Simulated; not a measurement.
# YZn (Fm-3m): phonons and vibrational spectra

The cell of YZn (Fm-3m) is at rest. What are its phonons? After the zone centre comes a 4×4×4 q mesh on a 12×12×12 k mesh.

Main program and level: unnamed code; DFT PBEsol, scalar-relativistic, plane waves, PAW; PAW set soft_1.

### 1. The starting structure

Symmetry: Fm-3m, No. 225, cubic system. The conventional cell has a = 5.830 Å, b = 5.830 Å, c = 5.830 Å, α = 90.00°, β = 90.00°, γ = 90.00°. Nearest to Y lie 6 Zn at 2.91 Å. Zn has 6 Y at 2.91 Å nearest. Farther neighbours are not listed.

As a file:

```cif
data_structure
_symmetry_space_group_name_H-M 'P 1'
_symmetry_Int_Tables_number 1
_cell_length_a 4.1223
_cell_length_b 4.1223
_cell_length_c 4.1223
_cell_angle_alpha 60.000
_cell_angle_beta 60.000
_cell_angle_gamma 60.000
_cell_volume 49.53
loop_
_atom_site_label
_atom_site_type_symbol
_atom_site_fract_x
_atom_site_fract_y
_atom_site_fract_z
_atom_site_occupancy
Y1 Y 0.00000 0.00000 0.00000 1
Zn2 Zn 0.50000 0.50000 0.50000 1
```

### 2. Linear response at the zone centre

The cell comes from relaxations at this level that are not shown. The zone centre comes first: it holds the modes that light can see, as far as symmetry allows. No field response is asked, since the mesh shows no gap.

The input, input.yaml:

```yaml
crystal:
  lattice:
    - [0.0, 2.9149133251, 2.9149133251]
    - [2.9149133251, 0.0, 2.9149133251]
    - [2.9149133251, 2.9149133251, 0.0]
  atoms:
    - { symbol: "Y", position: [0.0, 0.0, 0.0] }
    - { symbol: Zn, position: [0.5, 0.5, 0.5] }
kpoints:
  mp_grid: { grid: [12, 12, 12] }
hamiltonian:
  xc: pbesol
  pseudopotentials: { kind: paw, paw: { folder: soft_1 }, xc_functional: pbe }
scf:
  occupations: { method: methfessel_paxton, width: 0.2 }
output:
  eigenvalues: true
phonons:
  method: dfpt
```

Launch:

```console
$ dft run input.yaml --threads 4 --pin off --max-ram 10240MiB --backend cpu --events-out ev --progress --plain --runs-dir out
```

Numbers of over 12 decimals in the logs are rounded to 6 here.

Output:

```text
Engine: dft, aarch64-unknown-linux-gnu
Pseudopotentials: kind: paw
Pseudopotential: Y, paw, valence charge 11, recommended cutoff 420 eV (normal), soft_1/Y.paw
Pseudopotential: Zn, paw, valence charge 12, recommended cutoff 420 eV (normal), soft_1/Zn.paw
Functional definition: PBEsol
  exchange = pbesol_x
  correlation = pbesol_c
Crystal: 2 atoms, lattice volume = 49.534 Å³
Basis set: ecut = 420 eV, 941 PW (Γ), exchange–correlation on 60×60×60 points (8 copies of the dense FFT grid, shifted against one another)
Bands: 16, of which v1, the nominal top of the filled ones, is band 12 counted from 1 (11 counted from 0)
Symmetry: 48 space group operations
k-points: 163 of 1728 (irreducible under 8 space group operations, time reversal used)
Non-local potential: Y, projectors of the file, l = 0: 3, l = 1: 2, l = 2: 2, l = 3: 1
Non-local potential: Zn, projectors of the file, l = 0: 2, l = 1: 2, l = 2: 3, l = 3: 1
PAW form: soft (Blöchl's): semilocal exchange-correlation on the pseudo side does not see the compensation charge
PAW frozen core: Y, regenerated for the run's functional, and the local potential with it (the file was generated under x = pbe(κ = 0.804, μ = 0.219515), c = pbe(β = 0.066725))
PAW frozen core: Zn, regenerated for the run's functional, and the local potential with it (the file was generated under x = pbe(κ = 0.804, μ = 0.219515), c = pbe(β = 0.066725))
PAW one-centre angular grid: Y, 590 points (default); XC on 64 Gauss nodes
PAW one-centre angular grid: Zn, 590 points (default); XC on 64 Gauss nodes
Initial density: superposition of atomic densities (chi_scale 0.1, normalization cell, long waves kept (reshape's long-wave potential 0.00 eV rms))
Initial wavefunctions: pseudopotential atomic-orbital guess
Functional: x = pbesol(κ = 0.804, μ = 0.123457), c = pbesol(β = 0.046)
SCF iter   1: F=—  HF=-7076.818257 eV  |F-HF|=—  |Δ(HF+E_count)|=         —  Δρ=8.79e-2  dr2=2.94e0  ethr=3.10e-3  ⟨swp⟩=4.9  Hψ=13658  notcnv=0
preconditioner: auto → Kerker (q_TF=auto, 2.401 Å⁻¹)  [metal: Δε(μ)=0.002 eV  Ē_g=11.839 eV  σ=0.200 eV  W_gap=0.01  n_scr=14 (ndim 8)  ℏωp=24.2 eV  f_vac=0.000  D(μ)=2.15/eV (n_scr^D=14)]
SCF iter   2: F=—  HF=-7076.288470 eV  |F-HF|=—  |Δ(HF+E_count)|=   5.30e-1  S|Δr|=    0.00e0  Δρ=3.35e-2  dr2=1.89e-1  ethr=3.10e-3  ⟨swp⟩=2.1  Hψ=5870  notcnv=0  defer=11
SCF iter   3: F=—  HF=-7076.125496 eV  |F-HF|=—  |Δ(HF+E_count)|=   1.63e-1  S|Δr|=    0.00e0  Δρ=1.18e-2  dr2=1.10e-1  ethr=8.23e-4  ⟨swp⟩=2.0  Hψ=5797  notcnv=0  defer=11
SCF iter   4: F=—  HF=-7076.099874 eV  |F-HF|=—  |Δ(HF+E_count)|=   2.56e-2  S|Δr|=    0.00e0  Δρ=6.13e-3  dr2=1.26e-2  ethr=4.77e-4  ⟨swp⟩=2.0  Hψ=4718  notcnv=0  defer=11
SCF iter   5: F=—  HF=-7076.103321 eV  |F-HF|=—  |Δ(HF+E_count)|=   3.45e-3  S|Δr|=    0.00e0  Δρ=2.60e-3  dr2=1.91e-3  ethr=5.47e-5  ⟨swp⟩=2.0  Hψ=4000  notcnv=0  defer=11
SCF iter   6: F=—  HF=-7076.102860 eV  |F-HF|=—  |Δ(HF+E_count)|=   4.61e-4  S|Δr|=    0.00e0  Δρ=3.86e-4  dr2=6.62e-5  ethr=8.32e-6  ⟨swp⟩=2.0  Hψ=4557  notcnv=0  defer=11
SCF iter   7: F=—  HF=-7076.102850 eV  |F-HF|=—  |Δ(HF+E_count)|=   9.87e-6  S|Δr|=    0.00e0  Δρ=1.74e-4  dr2=9.67e-6  ethr=2.88e-7  ⟨swp⟩=1.7  Hψ=2805  notcnv=0  defer=11
SCF iter   8: F=—  HF=-7076.102847 eV  |F-HF|=—  |Δ(HF+E_count)|=   3.13e-6  S|Δr|=    0.00e0  Δρ=1.97e-5  dr2=1.26e-7  ethr=4.20e-8  ⟨swp⟩=2.0  Hψ=3518  notcnv=0  defer=11
SCF iter   9: F=—  HF=-7076.102848 eV  |F-HF|=—  |Δ(HF+E_count)|=   8.28e-7  S|Δr|=    0.00e0  Δρ=8.38e-7  dr2=2.11e-10  ethr=5.49e-10  ⟨swp⟩=2.0  Hψ=3816  notcnv=0  defer=11
SCF iter  10: F=-7076.102848 eV  HF=-7076.102848 eV  |F-HF|=1.82e-12  |Δ(HF+E_count)|=  1.36e-10  S|Δr|=    0.00e0  Δρ=1.57e-7  dr2=6.93e-12  ethr=1.00e-12  ⟨swp⟩=4.4  Hψ=13599  notcnv=0
SCF 1 converged in 10 iterations: F = -7076.102848 eV  dr2 = 6.93e-12
  greatest PAW one-centre occupation: 0.992 electrons in one spin orbital (limit 2), on the Y atom at site 0 (counted from 0), in its partial waves of l = 0
DFPT response loops at Γ: preconditioner auto → Kerker (q_TF=auto, 2.401 Å⁻¹) (partly filled bands, converged f_vac=0.000); β = 1.00, the filter's whole step (`scf.mixing.beta` (0.50) is not read by the response loops under this deck's `scf.mixing.preconditioner`; to damp them name `kerker` or `kerker_dos`, under which they read `scf.mixing.beta`, and type it under 1.00, their step now; both keys bind the ground state too); Broyden in place of MSR1
SCF converged after 10 iterations
Stability not checked: this state was not tested for a lower state beside it, because cold or Methfessel-Paxton smearing, or corrected tetrahedra, fill the levels in a way that the test cannot read (fill_not_monotonic; see scf.lower_state_search)
Free energy (F): -7076.102848 eV
Harris-Foulkes:  -7076.102848 eV  (|F-HF|=1.82e-12)
Internal energy: -7076.103072 eV  (E = F + TS)
E sigma→0 (E₀):  -7076.102904 eV
Entropy (-TS):   0.000224 eV (0.112 meV/atom)
Fermi energy:    9.061016 eV
--- Per-component energies (eV) ---
  E_band       = -95.731895
  E_kinetic    = 463.362308
  E_local      = -2612.870067  (includes V_loc(G=0)·N_el)
  E_nonlocal   = 843.522065
  E_hartree    = 959.716360
  E_xc         = -254.873795
  E_vxc        = -256.023286  (∫ρ·V_xc dr)
  E_paw        = -4620.102002  (= ΣΔE_a)
  E_vpaw       = -453.155301  (= ΣTr[D̂ρ^β])
  E_aug_tail   = -0.000221  (compensation charges beyond the density's cutoff)
  E_ewald      = -1855.803849
  E_core_change = 0.946129  (= ΣΔE_core)
  E_smearing   = 0.000224  (= −TS)
  E_closure    = -0.000000  (closes the sum)
  Σ components = -7076.102848   (vs F -7076.102848, Δ=0.00e0)
--- Band table (eV; the first three rows and the last of 163) ---
  k-point 0: bands = [... 8 lower, 1.8877, 2.4518, 10.7636, 10.7636, 10.7636, 11.8484, 11.8484, 14.1806]
  k-point 1: bands = [... 8 lower, 1.8933, 2.5640, 10.5168, 10.7635, 10.7635, 11.5793, 11.5793, 13.9236]
  k-point 2: bands = [... 8 lower, 1.9086, 2.8944, 9.8596, 10.5139, 10.5139, 11.4122, 11.4122, 13.4758]
  k-point 162: bands = [... 8 lower, 2.0111, 5.2571, 8.4477, 8.4477, 9.0287, 12.9229, 12.9229, 13.2213]
--- Phonons (Γ-DFPT): 2 representative perturbations + reference, on 163 of 1728 k-points (Σ response iterations 7) ---
  k mesh reduced under 8 symmetry operations, with k and −k counted as one. Each operation leaves every solved perturbation unchanged. A smaller set is not used because it would not reduce the number of displacements times k-points to solve
  ASR residual: 1.280e-4 → 0.000e0 eV/Å²; symmetrization residual: 3.064e-6 eV/Å²
  ASR residual per site (eV/Å²): 2.02e-5 1.28e-4
  Γ frequencies (cm⁻¹): 0.00 0.00 0.00 155.59 155.59 155.59
  non-analytic LO–TO correction: not included (Born effective charges unavailable; polar crystals: no LO–TO splitting at Γ)
```

Run time: 11 s. Hardware: 4 threads of Arm Neoverse V1, shared host; peak memory 0.7 GiB.

Numbers from this step:

```yaml
volume_per_atom: 24.77 Å³
gap_on_the_k_mesh: 0 eV
sum_rule_residual_before_enforcement: 1.28e-4 eV/Å²
point_group: m-3m
highest_optical_mode_at_the_zone_centre_no_lo_to_term: 155.6 cm⁻¹
lowest_optical_zone_centre_mode: 155.6 cm⁻¹
```

Patterns of degenerate modes are one choice out of their space. The modes at Γ (shares of kinetic energy by element, %):

| mode | frequency (cm⁻¹) | symmetry | Y % | Zn % |
| --- | --- | --- | --- | --- |
| 1 | 0.0 | acoustic | 58 | 42 |
| 2 | 0.0 | acoustic | 58 | 42 |
| 3 | 0.0 | acoustic | 58 | 42 |
| 4 | 155.6 | T1u | 42 | 58 |
| 5 | 155.6 | T1u | 42 | 58 |
| 6 | 155.6 | T1u | 42 | 58 |

Displacements in mode 6 (155.6 cm⁻¹), the largest set to 1:
```
Y1   0.00 -0.68 -0.74
Zn2  0.00  0.93  1.00
```

Before it was imposed, the acoustic sum rule was missed by 1.3e-4 eV/Å². Small misses are needed for a sound result but don't prove that mesh and cutoff are converged. The lowest optical mode is real, 156 cm⁻¹.

### 3. Phonons on a q mesh

Stability and thermal properties need the whole zone. Linear response on a 4×4×4 q mesh gives force constants as far as a supercell of that size would.

input.yaml: that of step 2 with these lines changed.

```diff
@@ -19 +19,8 @@
   method: dfpt
+  qmesh: [4, 4, 4]
+  temperatures: { t_max: 1000, t_step: 50 }
+  qpath:
+    path:
+      - [[0.0, 0.0, 0.0], [0.5, 0.0, 0.5], [0.625, 0.25, 0.625]]
+      - [[0.375, 0.375, 0.75], [0.0, 0.0, 0.0], [0.5, 0.5, 0.5], [0.5, 0.25, 0.75], [0.5, 0.0, 0.5]]
+    npoints: 10
```

Output:

```text
[...]
Crystal: 2 atoms, lattice volume = 49.534 Å³
Basis set: ecut = 420 eV, 941 PW (Γ), exchange–correlation on 60×60×60 points (8 copies of the dense FFT grid, shifted against one another)
Bands: 16, of which v1, the nominal top of the filled ones, is band 12 counted from 1 (11 counted from 0)
Symmetry: 48 space group operations
k-points: 72 of 1728
[...]
SCF iter   1: F=—  HF=-7076.818146 eV  |F-HF|=—  |Δ(HF+E_count)|=         —  Δρ=8.80e-2  dr2=2.95e0  ethr=3.10e-3  ⟨swp⟩=4.9  Hψ=6008  notcnv=0
[...]
SCF iter  10: F=-7076.102848 eV  HF=-7076.102848 eV  |F-HF|=1.82e-12  |Δ(HF+E_count)|=  1.44e-10  S|Δr|=    0.00e0  Δρ=1.58e-7  dr2=7.09e-12  ethr=1.00e-12  ⟨swp⟩=4.5  Hψ=6015  notcnv=0
SCF 1 converged in 10 iterations: F = -7076.102848 eV  dr2 = 7.09e-12
[...]
phonons: the bands overlap, so this run is a metal and interpolates without the dipole-dipole term. If the crystal is really an insulator or semiconductor, its LO-TO splitting is missing
NSCF: frozen V_eff on 72 k-points
[...]
DFPT response loops at q = (0, 0, 0) (fractional): preconditioner auto → Kerker (q_TF=auto, 2.401 Å⁻¹) (partly filled bands, converged f_vac=0.000); β = 1.00, the filter's whole step (`scf.mixing.beta` (0.50) is not read by the response loops under this deck's `scf.mixing.preconditioner`; to damp them name `kerker` or `kerker_dos`, under which they read `scf.mixing.beta`, and type it under 1.00, their step now; both keys bind the ground state too); Broyden in place of MSR1
[...]
SCF converged after 10 iterations
[...]
Free energy (F): -7076.102848 eV
[...]
Internal energy: -7076.103072 eV  (E = F + TS)
E sigma→0 (E₀):  -7076.102904 eV
Entropy (-TS):   0.000224 eV (0.112 meV/atom)
Fermi energy:    9.061016 eV
[...]
--- Band table (eV; the first three rows and the last of 72) ---
  k-point 0: bands = [... 8 lower, 1.8877, 2.4518, 10.7636, 10.7636, 10.7636, 11.8484, 11.8484, 14.1806]
  k-point 1: bands = [... 8 lower, 1.8933, 2.5640, 10.5168, 10.7635, 10.7635, 11.5793, 11.5793, 13.9236]
  k-point 2: bands = [... 8 lower, 1.9086, 2.8944, 9.8596, 10.5139, 10.5139, 11.4122, 11.4122, 13.4758]
  k-point 71: bands = [... 8 lower, 2.0111, 5.2571, 8.4477, 8.4477, 9.0287, 12.9229, 12.9229, 13.2213]
--- Phonons (Γ-DFPT): 2 representative perturbations + reference (Σ response iterations 7) ---
  ASR residual: 1.303e-4 → 0.000e0 eV/Å²; symmetrization residual: 3.740e-6 eV/Å²
  ASR residual per site (eV/Å²): 2.13e-5 1.30e-4
  Γ frequencies (cm⁻¹): 0.00 0.00 0.00 155.59 155.59 155.59
--- Phonons (arbitrary-q DFPT): 8 irreducible q on the 4×4×4 mesh ---
  q = [0.0000, 0.0000, 0.0000] (star 1, of the zone-centre solve; hermiticity 2.23e-6, symmetrization 2.24e-12): -0.00 0.00 0.00 155.59 155.59 155.59
  q = [0.0000, 0.0000, 0.2500] (star 8, 2 solved perturbations on 936 of 1728 k-point pairs; hermiticity 1.64e-6, symmetrization 5.95e-13): 68.07 68.07 70.61 144.65 144.65 147.83
[...]
q = [0.0000, 0.2500, 0.2500] (star 6, 4 solved perturbations in 1608 linear systems a pass and spin channel, the states on 510 of 1728 k-point pairs; hermiticity 3.00e-6, symmetrization 1.96e-13): -41.43 -41.43 105.21 133.13 159.28 159.28
[...]
sum rule: each row above includes the acoustic sum rule's correction from the zone centre's row sums; it moved no ω² by more than (0.74 cm⁻¹)²
  mesh force constants: q→R imaginary residual 7.87e-18; ASR residual 1.303e-4 → 0.000e0 eV/Å²; symmetrization residual 6.217e-15 eV/Å²
  interpolated dispersion: 62 rows × 6 modes
  density of states and harmonic sums: on the 20×20×20 q-mesh, interpolated from the force constants of a 4×4×4 supercell (no non-analytic term)
  largest difference from the sums on the solved wave vectors: F 1.08e-1 eV, S 1.40e-4 and C_V 3.29e-5 eV/K
  zero-point energy: 0.036712 eV/cell   skipped modes (ω ≤ 0): 295, of them read as no rigid motion or as one in doubt: 292 (1.117e0 modes/cell left out, lowest -70.46 cm⁻¹)   left out of the sums: 1.86e-1 of the cell's modes: C_V's classical limit lies that fraction below 3 k_B per atom; for a crystal, a wire or a layer, F and S can be off by more, and a phonons.interpolated_qmesh denser along its periods is the remedy for the sampling
```

The job ended after 5.8 min (4 threads; peak memory 3.3 GiB; 23 min of CPU time).

Numbers from this step:

```yaml
sum_rule_residual_before_enforcement: 1.30e-4 eV/Å²
lowest_frequency_on_the_path: -70.48 cm⁻¹
highest_frequency_on_the_path_or_at_a_solved_wavevector: 175.0 cm⁻¹
lowest_mode_on_the_q_mesh_acoustic_modes_at_gamma_apart: -70.46 cm⁻¹
```

Frequencies (cm⁻¹) solved at each irreducible wavevector; negative means imaginary. Frequencies by wavevector, by row:

| q in reciprocal lattice units | star | mode 1 | mode 2 | mode 3 | mode 4 | mode 5 | mode 6 |
| --- | --- | --- | --- | --- | --- | --- | --- |
| 0 0 0 | 1 | 0 | 0 | 0 | 155.6 | 155.6 | 155.6 |
| 0 0 0.25 | 8 | 68.1 | 68.1 | 70.6 | 144.7 | 144.7 | 147.8 |
| 0 0 -0.5 | 4 | 107.2 | 107.2 | 112.3 | 120.3 | 126 | 126 |
| 0 0.25 0.25 | 6 | -41.4 | -41.4 | 105.2 | 133.1 | 159.3 | 159.3 |
| 0 0.25 -0.5 | 24 | 26 | 36.8 | 40.8 | 153.9 | 155.9 | 163.4 |
| 0 0.25 -0.25 | 12 | -61.3 | 100.5 | 112.7 | 130.9 | 132.8 | 166.7 |
| 0 -0.5 -0.5 | 3 | -64.1 | -64.1 | -62.5 | 167.2 | 167.2 | 175 |
| 0.25 -0.5 -0.25 | 6 | -70.5 | -70.5 | 104.7 | 123.3 | 167.3 | 167.3 |

Interpolated from a 4×4×4 q mesh. The phonon branches at the labelled points (cm⁻¹):

| point | branch 1 | branch 2 | branch 3 | branch 4 | branch 5 | branch 6 |
| --- | --- | --- | --- | --- | --- | --- |
| Γ | 0 | 0 | 0 | 156 | 156 | 156 |
| halfway | -41 | -41 | 105 | 133 | 159 | 159 |
| X | -64 | -64 | -62 | 167 | 167 | 175 |
| halfway | -64 | -54 | -53 | 164 | 164 | 174 |
| U | -67 | 18 | 33 | 156 | 157 | 171 |
| jump to K | -67 | 18 | 33 | 156 | 157 | 171 |
| halfway | -48 | 101 | 104 | 128 | 137 | 162 |
| Γ | 0 | 0 | 0 | 156 | 156 | 156 |
| halfway | 68 | 68 | 71 | 145 | 145 | 148 |
| L | 107 | 107 | 112 | 120 | 126 | 126 |
| halfway | 26 | 26 | 107 | 126 | 158 | 161 |
| W | -70 | -70 | 105 | 123 | 167 | 167 |
| halfway | -68 | -66 | 31 | 155 | 166 | 172 |
| X | -64 | -64 | -62 | 167 | 167 | 175 |

The phonon branches as a text plot (rows in cm⁻¹):

```
    170 |         **************                        *********
    160 |*********     ****     *********            ****     *
    149 | **    *          *      ****   ****       **       *
    139 |   *               *** **           **    *        *
    129 |    ***               **              **********  *
    119 |                      *                 **      **
    109 |    ***             ****               ***********
     98 |                    ** *              *  *        *
     88 |   *   *           *    *            *    *
     78 |                   *                *      *
     68 |                  *      **        *       *       *
     57 |  *     *         *               *         *       *
     47 |                           *     *
     37 |                 *               *
     27 | *                          *   *            *
     16 |                 *          *  *
      6 |                *
     -4 |**                          ***
    -14 |  *                        *
    -24 |   *     **     *        **                          *
    -35 |    **         *        *                     *
    -45 |      **       *       *
    -55 |        ****  *       *                        *      *
    -65 |           ***********                          ********
         Γ           X  U|K            Γ         L        W     X
```

(Part 1 of 2 ends here.)

[Logs are printed without paths, hosts, clocks, repeated set-up lines and the standing remarks that a program may print on its own settings, such as how far it seeks lower states.]

[Hosts, paths, dates, database ids (printed as entryN), source tags and the programs' standing remarks are cut or masked in the printed files.]
